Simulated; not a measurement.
# Charge state −2 of Au_Al in AlN (P6_3mc)

Aim: the structure, spin and electronic states of Au_Al in AlN (P6_3mc) with charge −2. The model is a cell of 72 host atoms with 1 Al taken out and 1 Au put in.

Main program and level: unnamed code; plane-wave PAW DFT, r2SCAN; relaxation and single points of a defect supercell at fixed charge in a uniform background.

### 1. Set-up

The cell holds 72 atoms: 35 Al, 36 N and 1 Au. Its edges and angles: a = 9.320 Å, b = 9.320 Å, c = 9.956 Å, α = 90.0°, β = 90.0°, γ = 120.0°. It derives from AlN (space group P6_3mc). Nearest the centre at fractional (0.444, 0.556, 0.500): Au34 at 0.00 Å, N11 at 1.89 Å, N43 at 1.89 Å, N35 at 1.89 Å, N40 at 1.90 Å, Al9 at 3.07 Å, Al13 at 3.07 Å, Al41 at 3.07 Å. The cell carries charge −2.

Structure file:

```xyz
72
Lattice="9.3196 0.0000 0.0000 -4.6598 8.0710 0.0000 0.0000 0.0000 9.9565" Properties=species:S:1:pos:R:3 pbc="T T T"
Al    1.5533    0.8968    2.4852
Al    0.0000    1.7936    4.9743
N     1.5533    0.8968    4.3848
N     0.0000    1.7936    1.8957
Al    1.5533    0.8968    7.4634
Al    0.0000    1.7936    9.9525
N     1.5533    0.8968    9.3631
N     0.0000    1.7936    6.8739
Al    0.0000    3.5871    2.4852
Al   -1.5533    4.4839    4.9743
N     0.0000    3.5871    4.3848
N    -1.5533    4.4839    1.8957
Al    0.0000    3.5871    7.4634
Al   -1.5533    4.4839    9.9525
N     0.0000    3.5871    9.3631
N    -1.5533    4.4839    6.8739
Al   -1.5533    6.2774    2.4852
Al   -3.1065    7.1742    4.9743
N    -1.5533    6.2774    4.3848
N    -3.1065    7.1742    1.8957
Al   -1.5533    6.2774    7.4634
Al   -3.1065    7.1742    9.9525
N    -1.5533    6.2774    9.3631
N    -3.1065    7.1742    6.8739
Al    4.6598    0.8968    2.4852
Al    3.1065    1.7936    4.9743
N     4.6598    0.8968    4.3848
N     3.1065    1.7936    1.8957
Al    4.6598    0.8968    7.4634
Al    3.1065    1.7936    9.9525
N     4.6598    0.8968    9.3631
N     3.1065    1.7936    6.8739
Al    3.1065    3.5871    2.4852
Au    1.5533    4.4839    4.9743
N     3.1065    3.5871    4.3848
N     1.5533    4.4839    1.8957
Al    3.1065    3.5871    7.4634
Al    1.5533    4.4839    9.9525
N     3.1065    3.5871    9.3631
N     1.5533    4.4839    6.8739
Al    1.5533    6.2774    2.4852
Al    0.0000    7.1742    4.9743
N     1.5533    6.2774    4.3848
N     0.0000    7.1742    1.8957
Al    1.5533    6.2774    7.4634
Al    0.0000    7.1742    9.9525
N     1.5533    6.2774    9.3631
N     0.0000    7.1742    6.8739
Al    7.7663    0.8968    2.4852
Al    6.2130    1.7936    4.9743
N     7.7663    0.8968    4.3848
N     6.2130    1.7936    1.8957
Al    7.7663    0.8968    7.4634
Al    6.2130    1.7936    9.9525
N     7.7663    0.8968    9.3631
N     6.2130    1.7936    6.8739
Al    6.2130    3.5871    2.4852
Al    4.6598    4.4839    4.9743
N     6.2130    3.5871    4.3848
N     4.6598    4.4839    1.8957
Al    6.2130    3.5871    7.4634
Al    4.6598    4.4839    9.9525
N     6.2130    3.5871    9.3631
N     4.6598    4.4839    6.8739
Al    4.6598    6.2774    2.4852
Al    3.1065    7.1742    4.9743
N     4.6598    6.2774    4.3848
N     3.1065    7.1742    1.8957
Al    4.6598    6.2774    7.4634
Al    3.1065    7.1742    9.9525
N     4.6598    6.2774    9.3631
N     3.1065    7.1742    6.8739
```

Screening for the image-charge correction: ε∞ = (4.49, 4.49, 4.72), ε0 = (8.15, 8.15, 9.65), computed on the host (DFPT, PBEsol, on the r2SCAN cell), and a cell off the functional's own equilibrium shifts the ionic part.

The cell's shortest repeat is 9.3 Å.

### 2. Relaxing the atoms, r2SCAN

Random displacements of about 0.05 Å break the site symmetry at the start, so that the relaxation can reach a distorted minimum if there is one. Forces are taken at one point at (¼, ¼, ¼). The cell holds 2 electrons more than the neutral one, with a uniform background that keeps it neutral on the whole.

qm2.relax/input.yaml

```yaml
crystal:
  lattice:
    - [9.31956554, 9.0e-08, 0.0]
    - [-4.65978284, 8.07098046, 0.0]
    - [0.0, 0.0, 9.95647772]
  atoms:
    - { symbol: Al, position: [0.22222222, 0.11111111, 0.24960167] }
    - { symbol: Al, position: [0.11111111, 0.22222222, 0.49960167] }
    - { symbol: "N", position: [0.22222222, 0.11111111, 0.44039833] }
    - { symbol: "N", position: [0.11111111, 0.22222222, 0.19039833] }
    - { symbol: Al, position: [0.22222222, 0.11111111, 0.74960167] }
    - { symbol: Al, position: [0.11111111, 0.22222222, 0.99960167] }
    - { symbol: "N", position: [0.22222222, 0.11111111, 0.94039833] }
    - { symbol: "N", position: [0.11111111, 0.22222222, 0.69039833] }
    - { symbol: Al, position: [0.22222222, 0.44444444, 0.24960167] }
    - { symbol: Al, position: [0.11111111, 0.55555556, 0.49960167] }
    - { symbol: "N", position: [0.22222222, 0.44444444, 0.44039833] }
    - { symbol: "N", position: [0.11111111, 0.55555556, 0.19039833] }
    - { symbol: Al, position: [0.22222222, 0.44444444, 0.74960167] }
    - { symbol: Al, position: [0.11111111, 0.55555556, 0.99960167] }
    - { symbol: "N", position: [0.22222222, 0.44444444, 0.94039833] }
    - { symbol: "N", position: [0.11111111, 0.55555556, 0.69039833] }
    - { symbol: Al, position: [0.22222222, 0.77777778, 0.24960167] }
    - { symbol: Al, position: [0.11111111, 0.88888889, 0.49960167] }
    - { symbol: "N", position: [0.22222222, 0.77777778, 0.44039833] }
    - { symbol: "N", position: [0.11111111, 0.88888889, 0.19039833] }
    - { symbol: Al, position: [0.22222222, 0.77777778, 0.74960167] }
    - { symbol: Al, position: [0.11111111, 0.88888889, 0.99960167] }
    - { symbol: "N", position: [0.22222222, 0.77777778, 0.94039833] }
    - { symbol: "N", position: [0.11111111, 0.88888889, 0.69039833] }
    - { symbol: Al, position: [0.55555556, 0.11111111, 0.24960167] }
    - { symbol: Al, position: [0.44444444, 0.22222222, 0.49960167] }
    - { symbol: "N", position: [0.55555556, 0.11111111, 0.44039833] }
    - { symbol: "N", position: [0.44444444, 0.22222222, 0.19039833] }
    - { symbol: Al, position: [0.55555556, 0.11111111, 0.74960167] }
    - { symbol: Al, position: [0.44444444, 0.22222222, 0.99960167] }
    - { symbol: "N", position: [0.55555556, 0.11111111, 0.94039833] }
    - { symbol: "N", position: [0.44444444, 0.22222222, 0.69039833] }
    - { symbol: Al, position: [0.55555556, 0.44444444, 0.24960167] }
    - { symbol: Au, position: [0.44444444, 0.55555556, 0.49960167] }
    - { symbol: "N", position: [0.55555556, 0.44444444, 0.44039833] }
    - { symbol: "N", position: [0.44444444, 0.55555556, 0.19039833] }
    - { symbol: Al, position: [0.55555556, 0.44444444, 0.74960167] }
    - { symbol: Al, position: [0.44444444, 0.55555556, 0.99960167] }
    - { symbol: "N", position: [0.55555556, 0.44444444, 0.94039833] }
    - { symbol: "N", position: [0.44444444, 0.55555556, 0.69039833] }
    - { symbol: Al, position: [0.55555556, 0.77777778, 0.24960167] }
    - { symbol: Al, position: [0.44444444, 0.88888889, 0.49960167] }
    - { symbol: "N", position: [0.55555556, 0.77777778, 0.44039833] }
    - { symbol: "N", position: [0.44444444, 0.88888889, 0.19039833] }
    - { symbol: Al, position: [0.55555556, 0.77777778, 0.74960167] }
    - { symbol: Al, position: [0.44444444, 0.88888889, 0.99960167] }
    - { symbol: "N", position: [0.55555556, 0.77777778, 0.94039833] }
    - { symbol: "N", position: [0.44444444, 0.88888889, 0.69039833] }
    - { symbol: Al, position: [0.88888889, 0.11111111, 0.24960167] }
    - { symbol: Al, position: [0.77777778, 0.22222222, 0.49960167] }
    - { symbol: "N", position: [0.88888889, 0.11111111, 0.44039833] }
    - { symbol: "N", position: [0.77777778, 0.22222222, 0.19039833] }
    - { symbol: Al, position: [0.88888889, 0.11111111, 0.74960167] }
    - { symbol: Al, position: [0.77777778, 0.22222222, 0.99960167] }
    - { symbol: "N", position: [0.88888889, 0.11111111, 0.94039833] }
    - { symbol: "N", position: [0.77777778, 0.22222222, 0.69039833] }
    - { symbol: Al, position: [0.88888889, 0.44444444, 0.24960167] }
    - { symbol: Al, position: [0.77777778, 0.55555556, 0.49960167] }
    - { symbol: "N", position: [0.88888889, 0.44444444, 0.44039833] }
    - { symbol: "N", position: [0.77777778, 0.55555556, 0.19039833] }
    - { symbol: Al, position: [0.88888889, 0.44444444, 0.74960167] }
    - { symbol: Al, position: [0.77777778, 0.55555556, 0.99960167] }
    - { symbol: "N", position: [0.88888889, 0.44444444, 0.94039833] }
    - { symbol: "N", position: [0.77777778, 0.55555556, 0.69039833] }
    - { symbol: Al, position: [0.88888889, 0.77777778, 0.24960167] }
    - { symbol: Al, position: [0.77777778, 0.88888889, 0.49960167] }
    - { symbol: "N", position: [0.88888889, 0.77777778, 0.44039833] }
    - { symbol: "N", position: [0.77777778, 0.88888889, 0.19039833] }
    - { symbol: Al, position: [0.88888889, 0.77777778, 0.74960167] }
    - { symbol: Al, position: [0.77777778, 0.88888889, 0.99960167] }
    - { symbol: "N", position: [0.88888889, 0.77777778, 0.94039833] }
    - { symbol: "N", position: [0.77777778, 0.88888889, 0.69039833] }
  host:
    repeats: [3, 3, 2]
    atoms:
      - { symbol: Al, position: [0.66666667, 0.33333333, 0.49920333] }
      - { symbol: Al, position: [0.33333333, 0.66666667, 0.99920333] }
      - { symbol: "N", position: [0.66666667, 0.33333333, 0.88079667] }
      - { symbol: "N", position: [0.33333333, 0.66666667, 0.38079667] }
total_charge: -2
basis:
  ecutwfc: 500
  xc_grid: 2
hamiltonian:
  xc: r2scan
  pseudopotentials: { kind: paw, paw: { folder: soft_1 } }
kpoints:
  mp_grid: { grid: [1, 1, 1], shift: [0.25, 0.25, 0.25] }
scf:
  occupations: { method: fixed }
  max_iter: 60
output:
  forces: true
  charged_corrections:
    epsilon: [4.49, 4.49, 4.72]
    static_epsilon: [8.15, 8.15, 9.65]
    defect_position: [0.444444, 0.555556, 0.499602]
relax:
  f_tol: 0.02
  max_steps: 80
  random_displacement: { amplitude: 0.05, seed: 356 }
checkpoint:
  write: "../qm2.relax.run"
  compress: false
  write_wavefunctions: true
  write_every: 100000
```

Command:

```sh
> dft run input.yaml --threads 4 --pin off --max-ram 15073MiB --backend cpu --events-out ev --progress --plain --runs-dir out
```

Numbers of over 12 decimals in the logs are rounded to 6 here.

The log of the run:

```text
[... repeated set-up lines and file paths are left out, and long positions are rounded to six places ...]
Engine: dft, aarch64-unknown-linux-gnu
Pseudopotentials: kind: paw
Pseudopotential: Al, paw, valence charge 3, recommended cutoff 500 eV (meta_gga), soft_1/Al.paw
Pseudopotential: N, paw, valence charge 5, recommended cutoff 500 eV (meta_gga), soft_1/N.paw
Pseudopotential: Au, paw, valence charge 19, recommended cutoff 500 eV (meta_gga), soft_1/Au.paw
Functional definition: r2SCAN
  parameter k0 = 0.174
  parameter k1 = 0.065
  parameter a1 = 4.9479
  exchange = r2scan_x(k0 = k0, k1 = k1, a1 = a1)
  correlation = r2scan_c
Crystal: 72 atoms, lattice volume = 748.907 Å³
Basis set: ecut = 500 eV, 18913 PW (Γ), exchange–correlation on 144×144×150 points (8 copies of the dense FFT grid, shifted against one another)
Bands: 225, of which v1, the nominal top of the filled ones, is band 153 counted from 1 (152 counted from 0)
Symmetry: 1 space group operations
k-points: 1
Non-local potential: Al, projectors of the file, l = 0: 2, l = 1: 2, l = 2: 1
Non-local potential: N, projectors of the file, l = 0: 2, l = 1: 2, l = 2: 1
Non-local potential: Au, projectors of the file, l = 0: 3, l = 1: 2, l = 2: 2, l = 3: 1
PAW form: soft (Blöchl's): semilocal exchange-correlation on the pseudo side does not see the compensation charge
PAW frozen core: Al, regenerated for the run's functional (the file was generated under x = pbe(κ = 0.804, μ = 0.219515), c = pbe(β = 0.066725))
PAW frozen core: N, regenerated for the run's functional (the file was generated under x = pbe(κ = 0.804, μ = 0.219515), c = pbe(β = 0.066725))
PAW frozen core: Au, regenerated for the run's functional (the file was generated under x = pbe(κ = 0.804, μ = 0.219515), c = pbe(β = 0.066725))
PAW one-centre angular grid: Al, 302 points (default); XC on 160 Gauss nodes
PAW one-centre angular grid: N, 302 points (default); XC on 160 Gauss nodes
PAW one-centre angular grid: Au, 590 points (default); XC on 160 Gauss nodes
Initial density: superposition of atomic densities (chi_scale 0.1, normalization cell, long waves kept (reshape's long-wave potential 0.11 eV rms))
Initial wavefunctions: pseudopotential atomic-orbital guess
Functional: x = r2scan, c = r2scan; τ floored in thin density (d = 2e-4 eV/Å³)
SCF iter   1: F=—  HF=-46051.270611 eV  |F-HF|=—  |Δ(HF+E_count)|=         —  Δρ=1.35e-1  dr2=1.84e2  dr2_τ=1.98e1  ethr=3.10e-3  ⟨swp⟩=4.0  Hψ=709  notcnv=0  defer=67
preconditioner: auto → Resta (q_TF=auto, 2.350 Å⁻¹)  ε∞=3.5  [insulator: Δε(μ)=0.121 eV  Ē_g=14.919 eV  n_scr=162 (ndim 8)  ℏωp=23.4 eV  f_vac=0.000  ε∞_Penn≈3.5]
SCF iter   2: F=—  HF=-46015.774031 eV  |F-HF|=—  |Δ(HF+E_count)|=    3.55e1  Δρ=5.42e-2  dr2=2.16e1  dr2_τ=5.80e0  ethr=3.10e-3  ⟨swp⟩=4.0  Hψ=512  notcnv=0  defer=67
SCF iter   3: F=—  HF=-46016.192154 eV  |F-HF|=—  |Δ(HF+E_count)|=   4.18e-1  Δρ=2.90e-2  dr2=3.93e0  dr2_τ=4.18e-1  ethr=3.10e-3  ⟨swp⟩=3.0  Hψ=394  notcnv=0  defer=68
SCF iter   4: F=—  HF=-46016.969678 eV  |F-HF|=—  |Δ(HF+E_count)|=   7.78e-1  Δρ=1.15e-2  dr2=1.10e0  dr2_τ=8.89e-2  ethr=1.28e-3  ⟨swp⟩=2.0  Hψ=239  notcnv=0  defer=69
SCF iter   5: F=—  HF=-46016.926921 eV  |F-HF|=—  |Δ(HF+E_count)|=   4.28e-2  Δρ=2.31e-3  dr2=5.90e-2  dr2_τ=6.48e-3  ethr=3.59e-4  ⟨swp⟩=2.0  Hψ=280  notcnv=0  defer=70
SCF iter   6: F=—  HF=-46016.924783 eV  |F-HF|=—  |Δ(HF+E_count)|=   2.14e-3  Δρ=7.06e-4  dr2=4.78e-3  dr2_τ=2.43e-4  ethr=1.93e-5  ⟨swp⟩=2.0  Hψ=243  notcnv=0  defer=70
SCF iter   7: F=—  HF=-46016.924955 eV  |F-HF|=—  |Δ(HF+E_count)|=   1.72e-4  Δρ=2.72e-4  dr2=1.12e-3  dr2_τ=7.34e-5  ethr=1.56e-6  ⟨swp⟩=3.0  Hψ=314  notcnv=0  defer=70
SCF iter   8: F=—  HF=-46016.924801 eV  |F-HF|=—  |Δ(HF+E_count)|=   1.54e-4  Δρ=9.41e-5  dr2=1.35e-4  dr2_τ=2.61e-6  ethr=3.65e-7  ⟨swp⟩=2.0  Hψ=243  notcnv=0  defer=70
SCF iter   9: F=-46016.924781 eV  HF=-46016.924785 eV  |F-HF|=4.44e-6  |Δ(HF+E_count)|=   1.60e-5  Δρ=2.48e-5  dr2=5.68e-6  dr2_τ=5.77e-7  ethr=3.27e-9  ⟨swp⟩=3.0  Hψ=771  notcnv=0
SCF 1 converged in 9 iterations: F = -46016.924781 eV  dr2 = 5.68e-6
  greatest PAW one-centre occupation: 1.001 electrons in one spin orbital (limit 2), on the Au atom at site 33 (counted from 0), in its partial waves of l = 1
relax step   1: F+E_penalty+E_count = -46016.92478071 eV  Δ(F+E_penalty+E_count) = +0.000e0 eV  max|allowed force component| = 1.047e1 eV/Å  Δτ_max = 0.0000 Å  (9 SCF iters, dr2 threshold 1.00e-5 eV, accepted)
[... the SCF cycles and remarks between the steps are left out from here to the last step ...]
relax step   2: F+E_penalty+E_count = -46022.59925755 eV  Δ(F+E_penalty+E_count) = -5.674e0 eV  max|allowed force component| = 4.472e0 eV/Å  Δτ_max = 0.1948 Å  (6 SCF iters, dr2 threshold 1.00e-4 eV, accepted)
relax step   3: F+E_penalty+E_count = -46024.76682279 eV  Δ(F+E_penalty+E_count) = -2.168e0 eV  max|allowed force component| = 7.801e-1 eV/Å  Δτ_max = 0.1987 Å  (6 SCF iters, dr2 threshold 1.00e-4 eV, accepted)
relax step   4: F+E_penalty+E_count = -46024.85314553 eV  Δ(F+E_penalty+E_count) = -8.632e-2 eV  max|allowed force component| = 9.182e-1 eV/Å  Δτ_max = 0.2000 Å  (6 SCF iters, dr2 threshold 3.80e-5 eV, accepted)
relax step   5: F+E_penalty+E_count = -46024.93566832 eV  Δ(F+E_penalty+E_count) = -8.252e-2 eV  max|allowed force component| = 1.553e-1 eV/Å  Δτ_max = 0.0983 Å  (5 SCF iters, dr2 threshold 5.27e-5 eV, accepted)
relax step   6: F+E_penalty+E_count = -46024.93779597 eV  Δ(F+E_penalty+E_count) = -2.128e-3 eV  max|allowed force component| = 5.412e-2 eV/Å  Δτ_max = 0.0070 Å  (5 SCF iters, dr2 threshold 1.51e-6 eV, accepted)
relax step   7: F+E_penalty+E_count = -46024.93835334 eV  Δ(F+E_penalty+E_count) = -5.574e-4 eV  max|allowed force component| = 3.814e-2 eV/Å  Δτ_max = 0.0257 Å  (8 SCF iters, accepted)
SCF iter   1: F=—  HF=-46024.938949 eV  |F-HF|=—  |Δ(HF+E_count)|=         —  Δρ=1.62e-4  dr2=2.04e-4  dr2_τ=1.38e-3  ethr=6.70e-7  ⟨swp⟩=5.0  Hψ=434  notcnv=0  defer=70
SCF iter   2: F=—  HF=-46024.939246 eV  |F-HF|=—  |Δ(HF+E_count)|=   2.97e-4  Δρ=8.85e-5  dr2=5.69e-5  dr2_τ=2.10e-6  ethr=6.65e-8  ⟨swp⟩=2.0  Hψ=386  notcnv=0  defer=63
SCF iter   3: F=—  HF=-46024.938672 eV  |F-HF|=—  |Δ(HF+E_count)|=   5.74e-4  Δρ=3.32e-5  dr2=8.05e-6  dr2_τ=1.80e-6  ethr=1.86e-8  ⟨swp⟩=2.0  Hψ=283  notcnv=0  defer=63
SCF iter   4: F=—  HF=-46024.938671 eV  |F-HF|=—  |Δ(HF+E_count)|=   1.02e-6  Δρ=9.65e-6  dr2=6.13e-7  dr2_τ=5.03e-8  ethr=2.63e-9  ⟨swp⟩=2.0  Hψ=306  notcnv=0  defer=63
SCF iter   5: F=-46024.938671 eV  HF=-46024.938671 eV  |F-HF|=9.95e-9  |Δ(HF+E_count)|=   5.46e-8  Δρ=3.85e-6  dr2=9.13e-8  dr2_τ=9.71e-9  ethr=3.27e-11  ⟨swp⟩=4.0  Hψ=619  notcnv=0
SCF 8 converged in 5 iterations: F = -46024.938671 eV  dr2 = 9.13e-8
relax step   8: F+E_penalty+E_count = -46024.93867133 eV  Δ(F+E_penalty+E_count) = -3.180e-4 eV  max|allowed force component| = 7.565e-3 eV/Å  Δτ_max = 0.0039 Å  (5 SCF iters, accepted)
NSCF: frozen V_eff on 1 k-points
the band table was solved once a step of the walk had ended and its energy, with any forces and stress, was formed, with the checks that follow a solve (1192 applications of the Hamiltonian). They found nothing against the state; [...]
iter 1 solved again at ethr=2.99e-11 eV; its pass at ethr=3.10e-3 eV (dr2=9.14e-8 eV) is discarded
SCF iter   1: F=—  HF=-46024.938671 eV  |F-HF|=—  |Δ(HF+E_count)|=         —  Δρ=3.85e-6  dr2=9.13e-8  dr2_τ=9.70e-9  ethr=2.99e-11  ⟨swp⟩=1.0  Hψ=625  notcnv=0
SCF iter   2: F=-46024.938671 eV  HF=-46024.938671 eV  |F-HF|=1.03e-8  |Δ(HF+E_count)|=   1.84e-8  Δρ=2.15e-6  dr2=2.87e-8  dr2_τ=1.68e-9  ethr=2.98e-11  ⟨swp⟩=3.0  Hψ=534  notcnv=0
SCF 9 converged in 2 iterations: F = -46024.938671 eV  dr2 = 2.87e-8
NSCF: frozen V_eff on 1 k-points
the band table was solved once a step of the walk had ended and its energy, with any forces and stress, was formed, with the checks that follow a solve (803 applications of the Hamiltonian). They found nothing against the state; [...]
SCF converged after 2 iterations
Free energy (F): -46024.938671 eV
Harris-Foulkes:  -46024.938671 eV  (|F-HF|=1.03e-8)
Internal energy: -46024.938671 eV  (E = F + TS)
E sigma→0 (E₀):  -46024.938671 eV
Fermi energy:    8.858564 eV
--- Per-component energies (eV) ---
  E_band       = 77.428226
  E_kinetic    = 6276.655332
  E_local      = -11151.746515  (includes V_loc(G=0)·N_el)
  E_nonlocal   = 1669.451980
  E_hartree    = 4435.107866
  E_xc         = -3659.381412
  E_vxc        = -4534.829026  (∫ρ·V_xc dr)
  E_paw        = -31064.977273  (= ΣΔE_a)
  E_vpaw       = -1299.210424  (= ΣTr[D̂ρ^β])
  E_aug_tail   = 0.000520  (compensation charges beyond the density's cutoff)
  E_vtau       = 246.890535  (kinetic-family band-sum trace: ∫τ·v_τ [+ j·A + Jᵃ·Aᵃ] dr)
  E_ewald      = -12526.704606
  E_core_change = -3.344564  (= ΣΔE_core)
  E_smearing   = -0.000000  (= −TS)
  E_closure    = 0.000000  (closes the sum)
  E_deformation_potential = -34.963224  (in the stress; not in F)
  Σ components = -46024.938671   (vs F -46024.938671, Δ=0.00e0)
--- Forces (eV/Å), atoms counted from 1 ---
  atom   1  Al     0.00176628     0.00088021    -0.00012243
  atom   2  Al    -0.00020437     0.00016007     0.00052261
  [... 6 atoms left out ...]
  atom   9  Al     0.00321028    -0.00013461     0.00110167
  [... 1 atom left out ...]
  atom  11  N      0.00392269     0.00512493    -0.00081607
  [... 1 atom left out ...]
  atom  13  Al    -0.00012283     0.00103543    -0.00772772
  [... 20 atoms left out ...]
  atom  34  Au    -0.00287375    -0.00596931     0.00197642
  atom  35  N      0.00003526     0.00106060     0.00373644
  [... 1 atom left out ...]
  atom  37  Al     0.00359668    -0.00249622    -0.00347309
  [... 2 atoms left out ...]
  atom  40  N      0.00594108     0.00047206    -0.00020777
  atom  41  Al     0.00380884    -0.00267249     0.00552323
  [... 1 atom left out ...]
  atom  43  N     -0.00238322    -0.00152519     0.00505484
  [... 1 atom left out ...]
  atom  45  Al    -0.00116245     0.00222876    -0.00326715
  [... 27 atoms left out ...]
  max |Σ_I F_I| component: 1.21e-2 eV/Å
--- Charged-cell corrections in eV (Makov–Payne, q = -2.000 e, ε = [8.150, 8.150, 9.650]) ---
  F (periodic)     = -46024.938671  (uncorrected; the corrections below are reported, never added to it)
  E_corr1          = +1.051110  (monopole, q²α_M/2ε̄L, of the cell on which ε is isotropic)
  F Makov-Payne    = -46023.887561  (F + E_corr1; no measured alignment; for a localised charge, not one spread in a band: unchecked)
  no potential alignment in this run, which stands beside a crystal: run the host's input off dft write-host-input, and read the two finished runs by dft place-levels (neither reads a slab, a wire or a sheet, whose cell leaves a vacuum)
--- Band table (eV) ---
  k-point 0: bands = ["-97.2073", "-48.0607", "-48.0234", "-48.0121", [... 217 left out ...] "18.1684", "18.3505", "18.4823", "18.5679"]
--- Relaxed structure (8 steps of the walk, 8 accepted, 0 SCFs on fresh bases) ---
  F+E_penalty+E_count = -46024.93867133 eV   max|allowed force component| = 7.565e-3 eV/Å
  atoms:
    - { symbol: Al, position: [0.223221, 0.110806, 0.249771] }
    - { symbol: Al, position: [0.113026, 0.223638, 0.498500] }
    [... 6 atoms left out ...]
    - { symbol: Al, position: [0.223110, 0.443821, 0.244998] }
    [... 1 atom left out ...]
    - { symbol: N, position: [0.189618, 0.426346, 0.425676] }
    [... 1 atom left out ...]
    - { symbol: Al, position: [0.220981, 0.442658, 0.753129] }
    [... 20 atoms left out ...]
    - { symbol: Au, position: [0.441099, 0.562541, 0.520267] }
    - { symbol: N, position: [0.570115, 0.430221, 0.427919] }
    [... 1 atom left out ...]
    - { symbol: Al, position: [0.558109, 0.442235, 0.753899] }
    [... 2 atoms left out ...]
    - { symbol: N, position: [0.445888, 0.553863, 0.740760] }
    - { symbol: Al, position: [0.556762, 0.777539, 0.244473] }
    [... 1 atom left out ...]
    - { symbol: N, position: [0.574627, 0.811876, 0.424986] }
    [... 1 atom left out ...]
    - { symbol: Al, position: [0.557510, 0.779013, 0.752827] }
    [... 27 atoms left out ...]
```

Elapsed: 92 s, on 4 threads of Arm Neoverse V2, shared host; peak memory 1.7 GiB; 5.9 min of CPU time.

(Continued in part 2 of 2.)

[Logs are printed without paths, hosts, clocks, repeated set-up lines and the standing remarks that a program may print on its own settings, such as how far it seeks lower states.]

[Hosts, paths, dates, database ids (printed as entryN), source tags and the programs' standing remarks are cut or masked in the printed files.]

[A defect's name tells the site on which it was built; relaxed atoms can leave that site.]

[For some hosts the program warned that the k-mesh of the response run may be too coarse for force constants and the static dielectric constant; such warnings are not shown here.]
